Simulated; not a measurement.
# Cost against accuracy in the optics of RbCl

How far do the settings move the optical read-outs of RbCl? The cell comes from an older database entry, whose edges can differ from later determinations, mostly by under a per cent.

Program: an electronic-structure code. Level of theory: DFT, PBE, plane-wave PAW, default files, scalar-relativistic, independent-particle optical response without local fields. Results are calculated unless marked as measured.

This is a report of a sequence of runs, with most program output left out.

The database entry behind the starting cell differs from later determinations by our own check (about 0.5 % short), so it need not match the best structure at ambient conditions.

In doubt: masses and optical values from hybrid runs of this build are listed as unsure, which bears on optical spectra.

## Step 1: The starting structure

It takes space group Fm-3m (No. 225, cubic). Conventional cell: a = 6.548 Å, b = 6.548 Å, c = 6.548 Å, α = 90.00°, β = 90.00°, γ = 90.00°. Nearest to Rb lie 6 Cl at 3.27 Å. Nearest to Cl lie 6 Rb at 3.27 Å. Farther neighbours and most contacts between anions are not listed.

## Step 2: Spectrum

The spectrum is a sum over vertical transitions between filled and empty bands at the fixed density, so many empty bands are needed.

input.yaml reads:

```yaml
crystal:
  lattice:
    - [0.0, 3.274, 3.274]
    - [3.274, 0.0, 3.274]
    - [3.274, 3.274, 0.0]
  atoms:
    - { symbol: Rb, position: [0.0, 0.0, 0.0] }
    - { symbol: Cl, position: [0.5, 0.5, 0.5] }
kpoints:
  mp_grid: { grid: [6, 6, 6] }
scf:
  occupations: { method: fixed }
hamiltonian:
  xc: pbe
  pseudopotentials: { kind: paw }
output:
  optics:
    e_range: [0, 20]
    de: 0.05
    sigma: 0.1
    nscf_kmesh: { grid: [8, 8, 8] }
    bands: { spectra_wanted_up_to: 20 }
```

Launch:

```
dft run input.yaml --threads 4 --pin off --max-ram 8192MiB --backend cpu --events-out ev --progress --plain --runs-dir out
```

Run time: 3.4 s. Hardware: 4 threads of Intel Xeon Platinum 8488C (Sapphire Rapids), shared host; peak memory 0.64 GiB.

Numbers from this step:

```
electronic dielectric constant ε∞, mean over x, y and z (by symmetry where fewer were run) : 2.604
absorption onset, first axis (α over 10⁴ cm⁻¹, or the direct gap if that lies higher)      : 5.050 eV
main peak of Im epsilon, first axis                                                        : 9.928 eV
centre of weight of the strongest loss peak in the window                                  : 11.58 eV
least direct gap on the mesh                                                               : 5.050 eV
bands summed                                                                               : 36
spectra valid up to                                                                        : 28.21 eV
program's estimate of the k-sum error in Im epsilon                                        : 0.1 %
electrons in the f-sum                                                                     : 13.73
```

The Im ε, any direction by photon energy; read off at these points:

photon energy (eV), Im ε, any direction and a bar:
```
     4.50       0.00 
     5.00       0.03 
     5.50       0.44 ###
     6.00       0.63 ####
     6.50       1.33 #########
     7.00       1.95 ##############
     7.50       2.55 ##################
     8.00       3.78 ###########################
     8.50       1.79 #############
     9.00       0.79 ######
     9.50       2.41 #################
    10.00       4.27 ##############################
    10.50       3.40 ########################
    11.00       2.13 ###############
    11.50       0.98 #######
    12.00       0.62 ####
    12.50       0.93 #######
    13.00       0.86 ######
    13.50       1.07 #######
    14.00       0.80 ######
    14.50       1.03 #######
    15.00       2.62 ##################
    15.35       3.58 #########################
    15.50       3.50 #########################
    16.00       2.08 ###############
    16.50       1.22 #########
    17.00       1.08 ########
    17.50       2.28 ################
    17.80       3.02 #####################
    18.00       2.66 ###################
    18.50       1.88 #############
    19.00       1.18 ########
    19.50       1.40 ##########
    19.90       2.20 ###############
    20.00       1.96 ##############
```

## Step 3: Base functional on a coarse mesh, 6×6×6

To tell the functional's effect from that of the sum over k, the base functional is repeated as a sum at the points of a coarse mesh.

input.yaml, the sections that differ from step 2:

```yaml
kpoints:
  mp_grid: { grid: [5, 5, 5] }
scf:
  occupations: { method: fixed }
  n_extra_bands: 12
output:
  optics:
    e_range: [0, 12]
    de: 0.05
    sigma: 0.2
    nscf_kmesh: { grid: [6, 6, 6] }
    kdotp_interpolation: "off"
    bands: scf
# crystal, hamiltonian: as in step 2
```

The job ended after 0.89 s (4 threads; peak memory 0.33 GiB).

Read-outs, printed or worked out from the files:

- electronic dielectric constant ε∞, mean over x, y and z (by symmetry where fewer were run): 2.541
- bands summed: 20
- spectra valid up to: 14.02 eV
- electrons in the f-sum: 12.02

The sum runs over mesh points 0.28 Å⁻¹ apart with no interpolation, so peaks are partly noise of the mesh and static values carry its error.

The runs together. Table of Im ε by photon energy; read off at these points:

```csv
photon energy (eV),base run,"base functional on a coarse mesh, 6×6×6"
4.50,0,9.5e-5
5.00,0.0299,0.172
5.50,0.440,0.152
6.00,0.634,0.669
6.50,1.33,1.00
7.00,1.95,2.37
7.50,2.55,1.77
8.00,3.78,3.13
8.50,1.79,1.77
9.00,0.790,1.42
9.50,2.41,1.52
9.90,4.32,6.25
10.00,4.27,5.74
10.50,3.40,2.36
10.75,3.02,4.13
11.00,2.13,2.15
11.50,0.981,1.17
12.00,0.622,0.582
12.50,0.926,-
13.00,0.859,-
13.50,1.07,-
14.00,0.799,-
14.50,1.03,-
15.00,2.62,-
15.35,3.58,-
15.50,3.50,-
16.00,2.08,-
16.50,1.22,-
17.00,1.08,-
17.50,2.28,-
17.80,3.02,-
18.00,2.66,-
18.50,1.88,-
19.00,1.18,-
19.50,1.40,-
19.90,2.20,-
20.00,1.96,-
```

ε∞ goes from 2.60 to 2.54 and the least direct gap stays at 5.05 eV, in 26 % of the base run's time. The lines are 0.2 eV wide here and 0.1 eV there, which moves peaks by itself. This run lacks the estimate for the higher bands; the summed bands alone gave 2.60 in the other.

## Step 4: Hybrid HSE06

With a share of exact exchange the empty bands move up; the electron-hole attraction is still left out at this level.

This step: DFT, HSE06, plane-wave PAW, default files, scalar-relativistic, independent-particle optical response without local fields.

input.yaml, as its differences from that of step 3:

```diff
@@ -14,3 +14,3 @@
 hamiltonian:
-  xc: pbe
+  xc: hse06
   pseudopotentials: { kind: paw }
@@ -22,3 +22,2 @@
     nscf_kmesh: { grid: [6, 6, 6] }
-    kdotp_interpolation: "off"
     bands: scf
```

The job ended after 2 min (4 threads; peak memory 1.1 GiB).

Numbers from this step:

* electronic dielectric constant ε∞, mean over x, y and z (by symmetry where fewer were run): 2.274
* least direct gap on the mesh: 6.350 eV
* spectra valid up to: 14.31 eV
* electrons in the f-sum: 13.14

The sum runs over mesh points 0.28 Å⁻¹ apart with no interpolation, so peaks are partly noise of the mesh and static values carry its error.

The Im ε has structure finer than the step of the table below, so its rows give means over 0.5 eV, whole bins alone (the curve runs from 0 to 12 eV). Peaks (eV: height): yardstick 5.80: 1.37, 6.90: 2.58, 7.85: 3.79, 9.90: 6.25, 10.75: 4.13; hybrid HSE06 7.10: 1.15, 9.20: 3.50, 11.45: 5.83.

The runs together. The Im ε by photon energy; means over each step:

```csv
photon energy (eV),yardstick,hybrid HSE06
4.0,0,0
4.5,0.00231,0
5.0,0.117,0
5.5,0.361,0
6.0,0.756,0.0252
6.5,1.04,0.0833
7.0,2.30,0.691
7.5,2.29,0.395
8.0,3.32,1.47
8.5,1.92,2.03
9.0,1.22,2.43
9.5,1.95,2.65
10.0,4.89,1.34
10.5,2.72,0.998
11.0,2.43,1.64
11.5,1.06,4.65
```

Against “base functional on a coarse mesh, 6×6×6”: ε∞ goes from 2.54 to 2.27 and the least direct gap goes from 5.05 to 6.35 eV, at 133 times that run's time.

## Step 5: Functional LDA

The cell stays as it is, so only the potential changes with the functional.

This step: DFT, LDA, plane-wave PAW, default files, scalar-relativistic, independent-particle optical response without local fields.

input.yaml reads:

```yaml
crystal:
  lattice:
    - [0.0, 3.274, 3.274]
    - [3.274, 0.0, 3.274]
    - [3.274, 3.274, 0.0]
  atoms:
    - { symbol: Rb, position: [0.0, 0.0, 0.0] }
    - { symbol: Cl, position: [0.5, 0.5, 0.5] }
kpoints:
  mp_grid: { grid: [6, 6, 6] }
scf:
  occupations: { method: fixed }
hamiltonian:
  xc: lda
  pseudopotentials: { kind: paw }
output:
  optics:
    e_range: [0, 20]
    de: 0.05
    sigma: 0.1
    nscf_kmesh: { grid: [8, 8, 8] }
    bands: { spectra_wanted_up_to: 20 }
```

Run time: 3.5 s. Hardware: 4 threads; peak memory 0.65 GiB.

This step gave:

| Item | Value |
| --- | --- |
| electronic dielectric constant ε∞, mean over x, y and z (by symmetry where fewer were run) | 2.719 |
| absorption onset, first axis (α over 10⁴ cm⁻¹, or the direct gap if that lies higher) | 4.595 eV |
| main peak of Im epsilon, first axis | 9.695 eV |
| least direct gap on the mesh | 4.595 eV |
| bands summed | 36 |
| spectra valid up to | 27.95 eV |
| electrons in the f-sum | 13.70 |

The Im ε has structure finer than the step of the table below, so its rows give means over 1 eV, whole bins alone (the curve runs from 0 to 20 eV). Peaks (eV: height): base run 8.0: 3.78, 9.9: 4.33, 15.3: 3.58, 17.8: 3.02, 19.9: 2.20; functional LDA 7.6: 4.04, 9.7: 4.35, 15.2: 4.01, 17.5: 3.00, 19.7: 2.31.

The runs together. The Im ε by photon energy; means over each step:

```csv
photon energy (eV),base run,functional LDA
4,0,3.9e-4
5,0.136,0.413
6,0.708,1.19
7,1.94,2.60
8,2.91,2.45
9,1.32,1.80
10,3.76,3.82
11,2.19,1.68
12,0.783,0.830
13,0.939,0.948
14,0.940,1.06
15,2.49,2.93
16,2.20,1.55
17,1.30,1.87
18,2.48,2.15
19,1.43,1.21
```

ε∞ goes from 2.60 to 2.72, the least direct gap goes from 5.05 to 4.60 eV, the onset goes from 5.05 to 4.60 eV and the main peak goes from 9.93 to 9.69 eV, at about the same cost.

## Step 6: Spin-orbit coupling

Does spin-orbit coupling matter here? It needs spinor wave functions, so it costs several times more.

This step: DFT, PBE, plane-wave PAW, default files, with spin-orbit coupling, independent-particle optical response without local fields.

input.yaml, as its differences from that of step 5:

```diff
@@ -13,4 +13,7 @@
 hamiltonian:
-  xc: lda
-  pseudopotentials: { kind: paw }
+  xc: pbe
+  pseudopotentials: { kind: paw_fr }
+magnetization:
+  noncollinear: true
+  spin_orbit: true
 output:
```

Elapsed: 25 s, on 4 threads; peak memory 1.3 GiB.

Read-outs, printed or worked out from the files:

```
electronic dielectric constant ε∞, mean over x, y and z (by symmetry where fewer were run) : 2.605
absorption onset, first axis (α over 10⁴ cm⁻¹, or the direct gap if that lies higher)      : 5.031 eV
main peak of Im epsilon, first axis                                                        : 9.920 eV
least direct gap on the mesh                                                               : 5.006 eV
bands summed                                                                               : 72
spectra valid up to                                                                        : 28.17 eV
program's estimate of the k-sum error in Im epsilon                                        : 0.09 %
electrons in the f-sum                                                                     : 13.73
```

The Im ε has structure finer than the step of the table below, so its rows give means over 1 eV, whole bins alone (the curve runs from 0 to 20 eV). Peaks (eV: height): base run 8.0: 3.78, 9.9: 4.33, 15.3: 3.58, 17.8: 3.02, 19.9: 2.20; spin-orbit coupling 8.0: 3.73, 9.9: 4.30, 15.3: 3.83, 18.3: 2.31.

The runs together. The Im ε by photon energy; means over each step:

```csv
photon energy (eV),base run,spin-orbit coupling
4,0,0
5,0.136,0.137
6,0.708,0.710
7,1.94,1.94
8,2.91,2.90
9,1.32,1.33
10,3.76,3.76
11,2.19,2.19
12,0.783,0.787
13,0.939,0.946
14,0.940,1.02
15,2.49,2.52
16,2.20,2.04
17,1.30,1.59
18,2.48,2.15
19,1.43,1.55
```

ε∞ stays at 2.60, the least direct gap goes from 5.05 to 5.01 eV, the onset goes from 5.05 to 5.03 eV and the main peak hardly moves (9.928 to 9.920 eV), at 7.3 times the base run's time.

## Step 7: The ladder

Times are for 4 threads of Intel Xeon Platinum 8488C (Sapphire Rapids), shared host. Results by setting:

```csv
no.,run,"electronic dielectric constant ε∞, mean over x, y and z (by symmetry where fewer were run)",least direct gap on the mesh (eV),time,memory (GiB)
1,spectrum,2.604,5.050,3.4 s,0.64
2,"base functional on a coarse mesh, 6×6×6 (k not converged)",2.541,5.050,0.89 s,0.33
3,hybrid HSE06 (k not converged),2.274,6.350,2 min,1.1
4,functional LDA,2.719,4.595,3.5 s,0.65
5,spin-orbit coupling,2.605,5.006,25 s,1.3
```

## Step 8: What came out

- electronic dielectric constant ε∞, mean over x, y and z (by symmetry where fewer were run) (independent particles): 2.60
- absorption onset, first axis (α over 10⁴ cm⁻¹, or the direct gap if that lies higher): 5.05 eV
- main peak of Im epsilon, first axis: 9.93 eV
- centre of weight of the strongest loss peak in the window, first axis: 11.6 eV

What this shows: ε∞ moves most in “hybrid HSE06, against base functional on a coarse mesh, 6×6×6” (-11 %) and “functional LDA” (+4 %). It changes by under 1 % in “spin-orbit coupling”. Absorption passes 10⁴ cm⁻¹ from the direct gap on, 5.05 eV, in the ultraviolet, so the visible is passed. Across the runs of step 7 the electronic dielectric constant ε∞, mean over x, y and z (by symmetry where fewer were run) runs from 2.27 (hybrid HSE06 (k not converged)) to 2.72 (functional LDA), while the wall time spans a factor of 133. Excitons and phonon-assisted transitions are missing, and so are local fields; PBE gaps are as a rule too small, which pulls the onset down and ε∞ up. In the base run ε includes the program's bounded estimate of what the bands above those summed add.

[Logs are printed without paths, hosts, clocks, repeated set-up lines and the standing remarks that a program may print on its own settings, such as how far it seeks lower states.]

[Hosts, paths, dates, database ids (printed as entryN), source tags and the programs' standing remarks are cut or masked in the printed files.]
